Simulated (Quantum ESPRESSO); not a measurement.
# Bands by layer and vacuum level of monolayer T-CdI2, part 5 of 7

Wanted: the bands by layer, the work function or ionisation potential, and valence spectra of monolayer T-CdI2. Spin–orbit coupling is left out of the bands unless a step names it.

Quantum ESPRESSO 7.5; DFT, PBEsol, plane waves, ultrasoft GBRV pseudopotentials, scalar-relativistic.

So far, gap on the k-mesh (eV): step 3 (relaxing the atoms) 2.56.

### Step 6. Bands by layer (continued)

Peaks of A(k,E) at the labelled points: for each region the eleven nearest the zero at most, each over 6 % of that point's highest, and the highest may be left out; weight and spread sum the levels within three half widths or 0.3 eV, so near peaks share levels. Peaks of the spectral function, the first 40 of 61 rows:

```
point  weight on  E (eV)  A (1/eV)  weight near the peak  rms spread of levels (eV)
    K      total   -3.66     6.294                     1                          0
    K      total   -2.24     12.58                     2                          0
    K      total   -1.82     6.566                     1                          0
    K      total   -0.38     12.75                     2                          0
    K      total     3.3     6.256                     1                          0
    K        top   -3.66     1.376                 0.218                          0
    K        top   -2.24     3.613                 0.573                          0
    K        top   -1.82     2.389                 0.366                          0
    K        top   -0.38     4.173                 0.655                          0
    K        top     3.3     1.667                 0.266                          0
    K     middle   -3.66     1.403                 0.223                          0
    K     middle   -2.24     2.043                 0.327                          0
    K     middle   -0.38     1.189                 0.186                          0
    K     middle     3.3      1.53                 0.245                          0
    Γ      total   -3.04      6.22                     1                          0
    Γ      total   -0.54     6.923                     3                      0.107
    Γ      total   -0.32     13.37                     5                      0.198
    Γ      total   -0.04      12.8                     4                      0.146
    Γ      total     2.8     6.211                     1                          0
    Γ      total    4.34     6.313                     1                          0
    Γ      total    5.82     6.912                     4                      0.115
    Γ      total     6.1     17.29                     4                      0.115
    Γ        top   -3.04      1.51                 0.243                          0
    Γ        top   -0.54     2.024                 0.969                      0.103
    Γ        top   -0.32     4.553                 1.669                      0.194
    Γ        top   -0.04     4.466                 1.382                      0.146
    Γ        top     2.8     1.279                 0.206                          0
    Γ        top    4.34      1.69                 0.268                          0
    Γ        top    5.82     1.183                 0.814                      0.105
    Γ        top    6.08     3.693                 0.814                      0.105
    Γ     middle   -3.04     1.744                 0.281                          0
    Γ     middle   -0.54     0.823                 0.244                      0.113
    Γ     middle   -0.32     0.813                 0.371                      0.214
    Γ     middle   -0.04     0.814                 0.245                      0.146
    Γ     middle     2.8     1.433                 0.231                          0
    Γ     middle    4.34     0.728                 0.115                          0
    Γ     middle     6.1     4.574                 0.747                      0.043
    M      total   -3.72     6.312                     1                          0
    M      total   -2.72     6.331                     1                          0
    M      total   -1.38     7.456                     2                      0.053
```

States with weight above 0.08 nearest the zero at K of the zone, within the window kept, -7.0 to 6.3 eV (levels that the program groups as degenerate share a row):

```
E (eV)  weight, total  weight, top  weight, middle
 -3.66           1.00         0.22            0.22
 -2.24           2.00         0.57            0.33
 -1.83           1.00         0.37            0.02
 -0.39           2.00         0.66            0.19
  3.30           1.00         0.27            0.24
```

States with weight above 0.08 nearest the zero at Γ of the zone, within the window kept, -7.0 to 6.3 eV (levels that the program groups as degenerate share a row):

```
E (eV)  weight, total  weight, top  weight, middle
 -3.04           1.00         0.24            0.28
 -0.55           1.00         0.29            0.13
 -0.33           2.00         0.68            0.12
 -0.04           2.00         0.70            0.13
  2.79           1.00         0.21            0.23
  4.34           1.00         0.27            0.12
  5.82           1.00         0.17            0.02
  6.06           1.00         0.33            0.03
  6.10           2.00         0.32            0.70
```

States with weight above 0.08 nearest the zero at M of the zone, within the window kept, -7.0 to 6.3 eV (levels that the program groups as degenerate share a row):

```
E (eV)  weight, total  weight, top  weight, middle
 -7.00           1.00         0.06            0.61
 -3.73           1.00         0.23            0.21
 -2.72           1.00         0.31            0.12
 -1.40           1.00         0.31            0.10
 -1.29           1.00         0.31            0.14
 -0.27           1.00         0.29            0.12
 -0.12           1.00         0.39            0.03
  2.56           1.00         0.24            0.25
  5.15           1.00         0.29            0.11
```

### Step 7. Before relaxation: self-consistent run

The unrelaxed cell shows how much of the result comes from relaxation.

The input, scf.in:

```
&control
  calculation = 'scf'
  prefix = 'pes'
  outdir = './tmp'
  pseudo_dir = './pp'
  tprnfor = .true.
/
&system
  ibrav = 0
  nat = 3
  ntyp = 2
  ecutwfc = 40.0
  ecutrho = 200.0
  occupations = 'smearing'
  nbnd = 21
  smearing = 'fd'
  degauss = 0.00147
/
&electrons
  conv_thr = 1.8e-08
  mixing_beta = 0.3
  electron_maxstep = 120
  mixing_mode = 'local-TF'
/
ATOMIC_SPECIES
I 126.9045 i_pbesol_v1.uspp.F.UPF
Cd 112.4140 cd_pbesol_v1.uspp.F.UPF
CELL_PARAMETERS angstrom
 4.346328461 0.000000000 0.000000000
 -2.173164231 3.764030861 0.000000000
 0.000000000 0.000000000 18.443892901
ATOMIC_POSITIONS crystal
I 0.333333333 0.666666667 0.593361334
Cd 0.000000000 0.000000000 0.499980657
I 0.666666667 0.333333333 0.406638666
K_POINTS automatic
6 6 1 0 0 0
```

The run is started by

```bash
$ OMP_NUM_THREADS=1 mpirun -n 4 pw.x -nk 4 -in scf.in > scf.out
```

The program printed:

```text
[banner, memory and clock lines left out]
Program PWSCF v.7.5 starts

          URL

     Message from routine setup:
     using ibrav=0 with symmetry is DISCOURAGED, use correct ibrav instead

     G-vector sticks info

     bravais-lattice index     =            0
     lattice parameter (alat)  =       8.2134  a.u.
     unit-cell volume          =    2036.2210 (a.u.)^3
     number of atoms/cell      =            3
     number of atomic types    =            2
     number of electrons       =        26.00
     number of Kohn-Sham states=           21
     kinetic-energy cutoff     =      40.0000  Ry
     charge density cutoff     =     200.0000  Ry
     scf convergence threshold =      1.8E-08
     mixing beta               =       0.3000
     number of iterations used =            8  local-TF  mixing
     Exchange-correlation= SLA  PW   PSX  PSC
                           (   1   4  10   8   0   0   0)

     celldm(1)=   8.213370  celldm(2)=   0.000000  celldm(3)=   0.000000
     celldm(4)=   0.000000  celldm(5)=   0.000000  celldm(6)=   0.000000

     crystal axes: (cart. coord. in units of alat)
               a(1) = (   1.000000   0.000000   0.000000 )
               a(2) = (  -0.500000   0.866025   0.000000 )
               a(3) = (   0.000000   0.000000   4.243557 )

     reciprocal axes: (cart. coord. in units 2 pi/alat)
               b(1) = (  1.000000  0.577350 -0.000000 )
               b(2) = (  0.000000  1.154701  0.000000 )
               b(3) = (  0.000000 -0.000000  0.235651 )

     PseudoPot. # 1 for I  read from file:
     ./pp/i_pbesol_v1.uspp.F.UPF
     Pseudo is Ultrasoft + core correction, Zval =  7.0
     Generated by new atomic code, or converted to UPF format
     Using radial grid of  893 points,  6 beta functions with:
                l(1) =   0
                l(2) =   0
                l(3) =   1
                l(4) =   1
                l(5) =   2
                l(6) =   2
     Q(r) pseudized with  8 coefficients,  rinner =    1.500   1.500   1.500
                                                       1.500   1.500

     PseudoPot. # 2 for Cd read from file:
     ./pp/cd_pbesol_v1.uspp.F.UPF
     Pseudo is Ultrasoft + core correction, Zval = 12.0
     Generated by new atomic code, or converted to UPF format
     Using radial grid of  889 points,  6 beta functions with:
                l(1) =   0
                l(2) =   0
                l(3) =   1
                l(4) =   1
                l(5) =   2
                l(6) =   2
     Q(r) pseudized with  6 coefficients,  rinner =    1.000   1.000   1.000
                                                       1.000   1.000

     atomic species   valence    mass     pseudopotential
     I                 7.00   126.90450     I ( 1.00)
     Cd               12.00   112.41400     Cd( 1.00)

      6 Sym. Ops. (no inversion) found

   Cartesian axes

     site n.     atom                  positions (alat units)
         1        I      tau(   1) = (  -0.0000000   0.5773503   2.5179627  )
         2        Cd     tau(   2) = (   0.0000000   0.0000000   2.1216965  )
         3        I      tau(   3) = (   0.5000000   0.2886751   1.7255944  )

     number of k points=     7  Fermi-Dirac smearing, width (Ry)=  0.0015
                       cart. coord. in units 2pi/alat
        k(    1) = (   0.0000000   0.0000000   0.0000000), wk =   0.0555556
        k(    2) = (   0.0000000   0.1924501   0.0000000), wk =   0.3333333
        k(    3) = (   0.0000000   0.3849002   0.0000000), wk =   0.3333333
        k(    4) = (   0.0000000  -0.5773503   0.0000000), wk =   0.1666667
        k(    5) = (   0.1666667   0.2886751   0.0000000), wk =   0.3333333
        k(    6) = (   0.1666667   0.4811252   0.0000000), wk =   0.6666667
        k(    7) = (   0.3333333   0.5773503   0.0000000), wk =   0.1111111

     Dense  grid:    97351 G-vectors     FFT dimensions: (  40,  40, 160)

     Smooth grid:    69729 G-vectors     FFT dimensions: (  36,  36, 144)

     Check: negative core charge=   -0.000002

     Initial potential from superposition of free atoms

     starting charge      25.4998, renormalised to      26.0000

     negative rho (up, down):  2.143E-02 0.000E+00
     Starting wfcs are   17 randomized atomic wfcs +    4 random wfcs

     per-process dynamical memory:    69.1 Mb

     Self-consistent Calculation

     iteration #  1     ecut=    40.00 Ry     beta= 0.30
     Davidson diagonalization with overlap
     ethr =  1.00E-02,  avg # of iterations =  8.9

     Threshold (ethr) on eigenvalues was too large:
     Diagonalizing with lowered threshold

     Davidson diagonalization with overlap
     ethr =  1.03E-04,  avg # of iterations =  5.7

     negative rho (up, down):  2.087E-02 0.000E+00

     total energy              =    -244.86338146 Ry
     estimated scf accuracy    <       0.02946944 Ry

     iteration #  2     ecut=    40.00 Ry     beta= 0.30
     Davidson diagonalization with overlap
     ethr =  1.13E-04,  avg # of iterations =  1.0

     negative rho (up, down):  2.010E-02 0.000E+00

     total energy              =    -244.85524149 Ry
     estimated scf accuracy    <       0.01887002 Ry

     iteration #  3     ecut=    40.00 Ry     beta= 0.30
     Davidson diagonalization with overlap
     ethr =  7.26E-05,  avg # of iterations =  2.0

     negative rho (up, down):  2.061E-02 0.000E+00

     total energy              =    -244.85828826 Ry
     estimated scf accuracy    <       0.00054214 Ry

     iteration #  4     ecut=    40.00 Ry     beta= 0.30
     Davidson diagonalization with overlap
     ethr =  2.09E-06,  avg # of iterations =  8.1

     negative rho (up, down):  2.124E-02 0.000E+00

     total energy              =    -244.85826067 Ry
     estimated scf accuracy    <       0.00022890 Ry

     iteration #  5     ecut=    40.00 Ry     beta= 0.30
     Davidson diagonalization with overlap
     ethr =  8.80E-07,  avg # of iterations =  3.3

     negative rho (up, down):  2.117E-02 0.000E+00

     total energy              =    -244.85828633 Ry
     estimated scf accuracy    <       0.00005836 Ry

     iteration #  6     ecut=    40.00 Ry     beta= 0.30
     Davidson diagonalization with overlap
     ethr =  2.24E-07,  avg # of iterations =  1.0

     negative rho (up, down):  2.082E-02 0.000E+00

     total energy              =    -244.85828790 Ry
     estimated scf accuracy    <       0.00004288 Ry

     iteration #  7     ecut=    40.00 Ry     beta= 0.30
     Davidson diagonalization with overlap
     ethr =  1.65E-07,  avg # of iterations =  2.0

     negative rho (up, down):  2.084E-02 0.000E+00

     total energy              =    -244.85829386 Ry
     estimated scf accuracy    <       0.00001853 Ry

     iteration #  8     ecut=    40.00 Ry     beta= 0.30
     Davidson diagonalization with overlap
     ethr =  7.13E-08,  avg # of iterations =  1.1

     negative rho (up, down):  2.126E-02 0.000E+00

     total energy              =    -244.85828797 Ry
     estimated scf accuracy    <       0.00001671 Ry

     iteration #  9     ecut=    40.00 Ry     beta= 0.30
     Davidson diagonalization with overlap
     ethr =  6.43E-08,  avg # of iterations =  2.0

     negative rho (up, down):  2.115E-02 0.000E+00

     total energy              =    -244.85829145 Ry
     estimated scf accuracy    <       0.00000243 Ry

     iteration # 10     ecut=    40.00 Ry     beta= 0.30
     Davidson diagonalization with overlap
     ethr =  9.34E-09,  avg # of iterations =  3.3

     negative rho (up, down):  2.115E-02 0.000E+00

     total energy              =    -244.85829201 Ry
     estimated scf accuracy    <       0.00000027 Ry

     iteration # 11     ecut=    40.00 Ry     beta= 0.30
     Davidson diagonalization with overlap
     ethr =  1.05E-09,  avg # of iterations =  4.1

     negative rho (up, down):  2.116E-02 0.000E+00

     total energy              =    -244.85829204 Ry
     estimated scf accuracy    <       0.00000004 Ry

     iteration # 12     ecut=    40.00 Ry     beta= 0.30
     Davidson diagonalization with overlap
     ethr =  1.56E-10,  avg # of iterations =  3.4

     negative rho (up, down):  2.116E-02 0.000E+00

     End of self-consistent calculation

          k = 0.0000 0.0000 0.0000 (  8729 PWs)   bands (ev):

   -14.5476 -14.0941 -10.1512 -10.1512 -10.0421  -9.9785  -9.9785  -5.8982
    -3.4876  -3.0826  -3.0826  -2.8251  -2.8251  -0.1427   1.5722   2.9825
     3.2403   3.3679   3.3679   4.0926   5.2453

          k = 0.0000 0.1925 0.0000 (  8708 PWs)   bands (ev):

   -14.4396 -14.0680 -10.1355 -10.1004 -10.0208  -9.9837  -9.9740  -5.9035
    -3.9585  -3.4429  -3.3967  -3.3730  -2.8229   0.3242   2.2224   2.9004
     3.3785   3.5132   3.7341   4.5536   4.8872

          k = 0.0000 0.3849 0.0000 (  8684 PWs)   bands (ev):

   -14.1997 -14.0206 -10.1195 -10.0480  -9.9780  -9.9473  -9.9267  -6.1408
    -5.0140  -4.0978  -3.8567  -3.2163  -2.9209  -0.0386   2.3193   3.4658
     4.0281   4.0679   4.1876   4.5966   5.1116

          k = 0.0000-0.5774 0.0000 (  8698 PWs)   bands (ev):

   -14.0443 -14.0205 -10.1187 -10.0552  -9.9663  -9.9254  -9.8437  -6.3949
    -5.4394  -4.1446  -4.0536  -3.1742  -2.9780  -0.4030   2.2563   3.5810
     3.5925   4.0560   5.3854   5.4028   5.6356

          k = 0.1667 0.2887 0.0000 (  8726 PWs)   bands (ev):

   -14.2647 -14.0304 -10.1134 -10.0353  -9.9979  -9.9695  -9.9560  -6.0186
    -4.5631  -4.3439  -3.5830  -3.2992  -3.0882   0.3751   2.9616   2.9918
     3.5765   3.9731   4.3424   4.6321   4.8612

          k = 0.1667 0.4811 0.0000 (  8703 PWs)   bands (ev):

   -14.0655 -14.0014 -10.0837 -10.0291  -9.9696  -9.9399  -9.8915  -6.2821
    -5.1942  -4.5127  -4.1404  -3.3593  -3.1040   0.0669   2.9491   3.4327
     3.9709   4.1715   4.8666   5.4191   5.6726

          k = 0.3333 0.5774 0.0000 (  8676 PWs)   bands (ev):

   -13.9952 -13.9932 -10.0082 -10.0080  -9.9550  -9.9454  -9.9453  -6.2776
    -4.9420  -4.9409  -4.6246  -3.2934  -3.2929   0.2156   3.3441   3.3449
     4.6650   5.0222   5.4300   5.5042   5.5054

     the Fermi energy is    -1.8600 ev

!    total energy              =    -244.85829206 Ry
     estimated scf accuracy    <          4.2E-09 Ry
     smearing contrib. (-TS)   =       0.00000000 Ry
     internal energy E=F+TS    =    -244.85829206 Ry

     The total energy is F=E-TS. E is the sum of the following terms:
     one-electron contribution =    -499.61932420 Ry
     hartree contribution      =     259.99568645 Ry
     xc contribution           =    -134.73477797 Ry
     ewald contribution        =     129.50012366 Ry

     convergence has been achieved in  12 iterations

     negative rho (up, down):  2.116E-02 0.000E+00

     Forces acting on atoms (cartesian axes, Ry/au):

     atom    1 type  1   force =     0.00000000   -0.00000000   -0.01244965
     atom    2 type  2   force =     0.00000000    0.00000000    0.00007175
     atom    3 type  1   force =     0.00000000    0.00000000    0.01237790

     Total force =     0.017556     Total SCF correction =     0.000064

     XML data file, charge density, pseudopotentials, collected wavefunctions

                                        0.00s GPU  (     118 calls)
```

Run time: 22 s. Hardware: 4 MPI ranks of Arm Neoverse V1, shared host.

This step gave:

| Quantity | Value |
| --- | --- |
| free energy | -3331.4668 eV |
| Fermi energy | -1.860 eV |
| gap on the k-mesh | 2.420 eV |

### Step 8. Before relaxation: planar potential

pp.x writes the bare plus Hartree potential and average.x takes its planar mean, whose flat part in the vacuum is the vacuum level.

The input, pp.in:

```
&inputpp
  prefix = 'pes'
  outdir = './tmp'
  filplot = 'v.dat'
  plot_num = 11
/
```

The input, average.in:

```
1
v.dat
1.0
400
3
3.779
```

The run is started by

```bash
$ OMP_NUM_THREADS=1 pp.x -in pp.in > pp.out
$ OMP_NUM_THREADS=1 average.x < average.in > average.out
```

The program printed:

```text
[banner, memory and clock lines left out]
Program POST-PROC v.7.5 starts

          URL

     ./tmp/pes.save/

     IMPORTANT: XC functional enforced from input :
     Exchange-correlation= PBESOL
                           (   1   4  10   8   0   0   0)
     Any further DFT definition will be discarded
     Please, verify this is what you really want

     G-vector sticks info

     Check: negative core charge=   -0.000002

     negative rho (up, down):  2.116E-02 0.000E+00

     Calling punch_plot, plot_num =  11
     Writing data to file  v.dat
     Message from routine chdens:
     namelist plot not found or invalid, exiting
```

Wall time 2.4 s (1 MPI rank).

This step gave:

| Quantity | Value |
| --- | --- |
| ionisation potential, upper face | 6.471 eV |
| upper vacuum level less the lowest empty level (Kohn–Sham affinity) | 4.051 eV |
| ionisation potential, lower face | 6.471 eV |

From the valence-band maximum. The planar mean, electrostatic potential by z:

z (Å), planar mean, electrostatic potential (eV) and a bar from the least value:
```
      0.0       6.47 ##############################
      0.5       6.47 ##############################
      1.0       6.47 ##############################
      1.5       6.47 ##############################
      2.0       6.47 ##############################
      2.5       6.47 ##############################
      3.0       6.47 ##############################
      3.5       6.47 ##############################
      4.0       6.47 ##############################
      4.5       6.46 ##############################
      5.0       6.44 ##############################
      5.5       6.34 ##############################
      6.0       5.89 #############################
      6.5       3.91 #########################
      7.0      -3.61 ###########
      7.5      -9.18 
      8.0      -4.82 ########
      8.5      -0.76 ################
      9.0      -2.91 ############
      9.5      -2.68 ############
     10.0      -0.72 ################
     10.5      -5.61 #######
     11.0      -9.04 
     11.5      -2.60 #############
     12.0       4.32 ##########################
     12.5       5.98 #############################
     13.0       6.36 ##############################
     13.5       6.45 ##############################
     14.0       6.47 ##############################
     14.5       6.47 ##############################
     15.0       6.47 ##############################
     15.5       6.47 ##############################
     16.0       6.47 ##############################
     16.5       6.47 ##############################
     17.0       6.47 ##############################
     17.5       6.47 ##############################
     18.0       6.47 ##############################
```

(Continued in part 6 of 7.)

[Logs are printed without paths, hosts, clocks, repeated set-up lines and the standing remarks that a program may print on its own settings, such as how far it seeks lower states.]

[Hosts, paths, dates, database ids (printed as entryN), source tags and the programs' standing remarks are cut or masked in the printed files.]

[Maps of the electrostatic potential energy from the unnamed code leave out the sawtooth potential of an applied field or a dipole correction, so their vacuum need not be flat; work functions include it.]
